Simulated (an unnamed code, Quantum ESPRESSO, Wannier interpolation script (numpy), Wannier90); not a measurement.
# CrB2: intrinsic Hall effects, part 2 of 4

How large a transverse current does the Berry curvature of CrB2 drive, and how does it follow the filling?

Quantum ESPRESSO and Wannier90; PBE, plane waves, spinors with spin–orbit coupling; Wannier interpolation.

So far. Step 2 (SCF on spinors): The run ends ferromagnetic, in the typed pattern.

## (7) Check of the interpolation

Level of this step: PBE plane-wave DFT on spinors with spin-orbit coupling, PseudoDojo norm-conserving fully relativistic potentials; Wannier interpolation (Wannier90).

Before any sum the model is held against the path.

The input, w.win:

```
(the same file with)
geninterp = true
```

Run with:

```sh
OMP_NUM_THREADS=1 postw90.x w > geninterp.out
```

Output:

```text
[excerpt: banners, tables of k-points and intermediate centres left out]
                                    SYSTEM
                                    ------
                              Lattice Vectors (Ang)
                    a_1     2.970000   0.000000   0.000000
                    a_2    -1.485000   2.572095   0.000000
                    a_3     0.000000   0.000000   3.070000
                   Unit Cell Volume:      23.45211  (Ang^3)
                        Reciprocal-Space Vectors (Ang^-1)
                    b_1     2.115551   1.221414  -0.000000
                    b_2     0.000000   2.442827   0.000000
                    b_3     0.000000  -0.000000   2.046640
 *----------------------------------------------------------------------------*
 |   Site       Fractional Coordinate          Cartesian Coordinate (Ang)     |
 +----------------------------------------------------------------------------+
 | cr   1   0.00000   0.00000   0.00000   |    0.00000   0.00000   0.00000    |
 | b    1   0.33333   0.66667   0.50000   |   -0.00000   1.71473   1.53500    |
 | b    2   0.66667   0.33333   0.50000   |    1.48500   0.85737   1.53500    |
 *----------------------------------------------------------------------------*
 *-------------------------------- POSTW90 -----------------------------------*
 |  Number of Wannier Functions               :                34             |
 |  Number of electrons per state             :                 1             |
 |  Scissor shift applied to conduction bands :             0.000             |
 |  Number of valence bands                   :       not defined             |
 |  Fermi energy (eV)                         :             0.000             |
 |  Output verbosity (1=low, 5=high)          :                 1             |
[... cut ...]
 *----------------------------------------------------------------------------*
 *----------------------------------------------------------------------------*
 *------------------------Generic Band Interpolation--------------------------*
 |  Compute Properties at given k-points      :                 T             |
 |  Calculate band gradients                  :                 F             |
 |  Write data into a single file             :                 T             |
 *----------------------------------------------------------------------------*
 *---------------------------------- K-MESH ----------------------------------*
 +----------------------------------------------------------------------------+
 |                    Distance to Nearest-Neighbour Shells                    |
 |                    ------------------------------------                    |
 |          Shell             Distance (Ang^-1)          Multiplicity         |
 |          -----             -----------------          ------------         |
 +----------------------------------------------------------------------------+
 | The b-vectors are chosen automatically                                     |
 | The following shells are used:                       1,  2                 |
 +----------------------------------------------------------------------------+
 |                        Shell   # Nearest-Neighbours                        |
 |                        -----   --------------------                        |
 |                          1               2                                 |
 |                          2               6                                 |
 +----------------------------------------------------------------------------+
 | Completeness relation is fully satisfied [Eq. (B1), PRB 56, 12847 (1997)]  |
 +----------------------------------------------------------------------------+
 |                  b_k Vectors (Ang^-1) and Weights (Ang^2)                  |
 |                  ----------------------------------------                  |
 |            No.         b_k(x)      b_k(y)      b_k(z)        w_b           |
 |            ---        --------------------------------     --------        |
 +----------------------------------------------------------------------------+
 |                           b_k Directions (Ang^-1)                          |
 |                           -----------------------                          |
 |            No.           x           y           z                         |
 |            ---        --------------------------------                     |
 +----------------------------------------------------------------------------+
 Reading restart information from file w.chk :
 written on   at 22:49:56 ... done
 *---------------------------------------------------------------------------*
 |                      Generic Band Interpolation routines                  |
 *---------------------------------------------------------------------------*
 |                                All done.                                  |
 *---------------------------------------------------------------------------*
 *===========================================================================*
 *===========================================================================*
 All done: postw90 exiting
```

Wannier model against the run's bands. Electronic bands along the path, in eV, zero at the Fermi level; # counts the bands kept:

```
  point     #7     #8     #9    #10    #11    #12    #13    #14
      Γ  -2.77  -2.21  -0.58  -0.55   0.73   0.77   1.99   2.16
halfway  -3.32  -2.09  -0.75   0.09   0.21   0.54   1.51   1.57
      M  -3.55  -2.56  -0.94  -0.20   0.26   0.33   1.67   2.69
halfway  -2.15  -1.76  -0.88  -0.85  -0.42   0.02   1.39   2.35
      K  -2.32  -2.28  -0.79  -0.75  -0.66   0.78   0.85   1.63
halfway  -2.88  -1.39  -1.06  -0.25   0.16   0.17   0.98   2.00
      Γ  -2.77  -2.21  -0.58  -0.55   0.73   0.77   1.99   2.16
halfway  -1.54  -1.48  -1.45  -0.39  -0.36   0.32   0.91   0.94
      A  -1.14  -1.10  -0.98  -0.98  -0.90  -0.89  -0.83  -0.24
halfway  -3.06  -1.94  -1.06  -0.64   0.67   0.95   1.55   1.76
      L  -4.42  -4.38  -0.46  -0.08   1.83   2.15   2.57   2.64
```

The same for DFT:

```
point     #7     #8     #9    #10    #11    #12    #13    #14
    Γ  -2.77  -2.21  -0.58  -0.55   0.73   0.77   1.99   2.03
    M  -3.55  -2.56  -0.94  -0.20   0.26   0.33   1.67   2.39
    K  -2.28  -2.26  -0.81  -0.75  -0.73   0.71   0.77   1.40
    Γ  -2.77  -2.21  -0.58  -0.55   0.73   0.77   1.99   2.03
    A  -1.14  -1.10  -0.98  -0.98  -0.90  -0.89  -0.83  -0.24
    L  -4.42  -4.38  -0.46  -0.08   1.83   2.07   2.14   2.48
```

This step gave:

| Quantity | Value |
| --- | --- |
| miss along the path near the Fermi energy, r.m.s. | 0.0377 eV |
| miss along the path near the Fermi energy, largest | 0.2231 eV |

## (8) Hall conductivity by postw90

postw90 sums the same curvature point by point at zero temperature, here on a coarse mesh as a check of size and sign.

The input, w.win:

```
(the same file with)
berry = true
berry_task = ahc
berry_kmesh = 20 20 20
fermi_energy_min = 15.5537
fermi_energy_max = 17.5537
fermi_energy_step = 0.1
```

Run with:

```sh
OMP_NUM_THREADS=1 mpirun -n 4 postw90.x w > ahc.out
```

Output:

```text
[excerpt: banners, tables of k-points and intermediate centres left out]
                                    SYSTEM
                                    ------
                              Lattice Vectors (Ang)
                    a_1     2.970000   0.000000   0.000000
                    a_2    -1.485000   2.572095   0.000000
                    a_3     0.000000   0.000000   3.070000
                   Unit Cell Volume:      23.45211  (Ang^3)
                        Reciprocal-Space Vectors (Ang^-1)
                    b_1     2.115551   1.221414  -0.000000
                    b_2     0.000000   2.442827   0.000000
                    b_3     0.000000  -0.000000   2.046640
 *----------------------------------------------------------------------------*
 |   Site       Fractional Coordinate          Cartesian Coordinate (Ang)     |
 +----------------------------------------------------------------------------+
 | cr   1   0.00000   0.00000   0.00000   |    0.00000   0.00000   0.00000    |
 | b    1   0.33333   0.66667   0.50000   |   -0.00000   1.71473   1.53500    |
 | b    2   0.66667   0.33333   0.50000   |    1.48500   0.85737   1.53500    |
 *----------------------------------------------------------------------------*
 *-------------------------------- POSTW90 -----------------------------------*
 |  Number of Wannier Functions               :                34             |
 |  Number of electrons per state             :                 1             |
 |  Scissor shift applied to conduction bands :             0.000             |
 |  Number of valence bands                   :       not defined             |
 |  Fermi energy     :      21 steps from   15.554 to   17.554 eV             |
 |  Output verbosity (1=low, 5=high)          :                 1             |
[... cut ...]
 ==========     7.9713     8.5627  1200.7189
 Fermi energy (ev):   16.5537
  Points triggering refinement:   42( 0.53%)
 AHC (S/cm)       x          y          z
 ==========    27.9602  -156.9492  -171.3370
 Fermi energy (ev):   16.6537
  Points triggering refinement:   27( 0.34%)
 AHC (S/cm)       x          y          z
 ==========   -80.0043   163.7973  -212.3480
 Fermi energy (ev):   16.7537
  Points triggering refinement:   14( 0.17%)
 AHC (S/cm)       x          y          z
 ==========   -22.6283    73.2765   -32.0983
 Fermi energy (ev):   16.8537
  Points triggering refinement:    0( 0.00%)
 AHC (S/cm)       x          y          z
 ==========     4.0650     1.2675     6.9801
 Fermi energy (ev):   16.9537
  Points triggering refinement:    1( 0.01%)
 AHC (S/cm)       x          y          z
 ==========    -3.9907    -2.3709   116.7743
 Fermi energy (ev):   17.0537
  Points triggering refinement:    0( 0.00%)
 AHC (S/cm)       x          y          z
 ==========    -1.6149     0.4284    16.0987
 Fermi energy (ev):   17.1537
  Points triggering refinement:   17( 0.21%)
 AHC (S/cm)       x          y          z
 ========== -1175.2252   572.4210  -641.5108
 Fermi energy (ev):   17.2537
  Points triggering refinement:   12( 0.15%)
 AHC (S/cm)       x          y          z
 ==========    25.8546     1.9177  -718.4589
 Fermi energy (ev):   17.3537
  Points triggering refinement:    0( 0.00%)
 AHC (S/cm)       x          y          z
 ==========     1.3466     1.0847  -248.1904
 Fermi energy (ev):   17.4537
  Points triggering refinement:    3( 0.04%)
 AHC (S/cm)       x          y          z
 ==========    65.0400    10.9496  -365.7700
 Fermi energy (ev):   17.5537
  Points triggering refinement:    0( 0.00%)
 AHC (S/cm)       x          y          z
 ==========     5.1015    -0.6350  -373.0455
 *===========================================================================*
 *===========================================================================*
 All done: postw90 exiting
```

T = 0 K, mesh [20, 20, 20]. Anomalous Hall conductivity against shift of the Fermi energy, zero at the Fermi energy typed for the model:

```
shift of the Fermi energy (eV)  yz (S/cm)  zx (S/cm)  xy (S/cm)
                        -1.000       -8.3         -7        209
                        -0.900       -8.5        3.3      -63.6
                        -0.800       48.3       25.3       -272
                        -0.700      -31.5      -16.5       -677
                        -0.600      -82.8       10.4       -519
                        -0.500        1.4         -5       55.6
                        -0.400        9.7       -6.1        101
                        -0.300      -29.7       -9.5      -12.3
                        -0.200        -69        109       63.1
                        -0.100          8        8.6       1201
                         0.000         28       -157       -171
                         0.100        -80        164       -212
                         0.200      -22.6       73.3      -32.1
                         0.300        4.1        1.3          7
                         0.400         -4       -2.4        117
                         0.500       -1.6        0.4       16.1
                         0.600      -1175        572       -642
                         0.700       25.9        1.9       -718
                         0.800        1.3        1.1       -248
                         0.900         65       10.9       -366
                         1.000        5.1       -0.6       -373
```

The scan is centred on the Fermi energy typed for the model. At zero temperature and on this coarse mesh it is a rough check: at zero shift it gives (28, -157, -171) S/cm, and the dense sum at 100 K, made further on, gives (0, 0, -288) at a Fermi energy moved by -25 meV. The two lie far apart, so the check confirms nothing.

(Part 2 of 4 ends here.)

[Logs and program files are shortened in this print: banners, set-up blocks, solver, clock and traceback lines can be left out without a mark of their own.]

[Logs are printed without paths, hosts, clocks, repeated set-up lines and the standing remarks that a program may print on its own settings, such as how far it seeks lower states.]

[Hosts, paths, dates, database ids (printed as entryN), source tags and the programs' standing remarks are cut or masked in the printed files.]

[Where a cell is said to come from a database of computed structures, the database is the Materials Project.]

[Lattice constants of own cells that a recipe calls measured were typed without a cited source.]

[This study's Quantum ESPRESSO runs used version 7.5.]
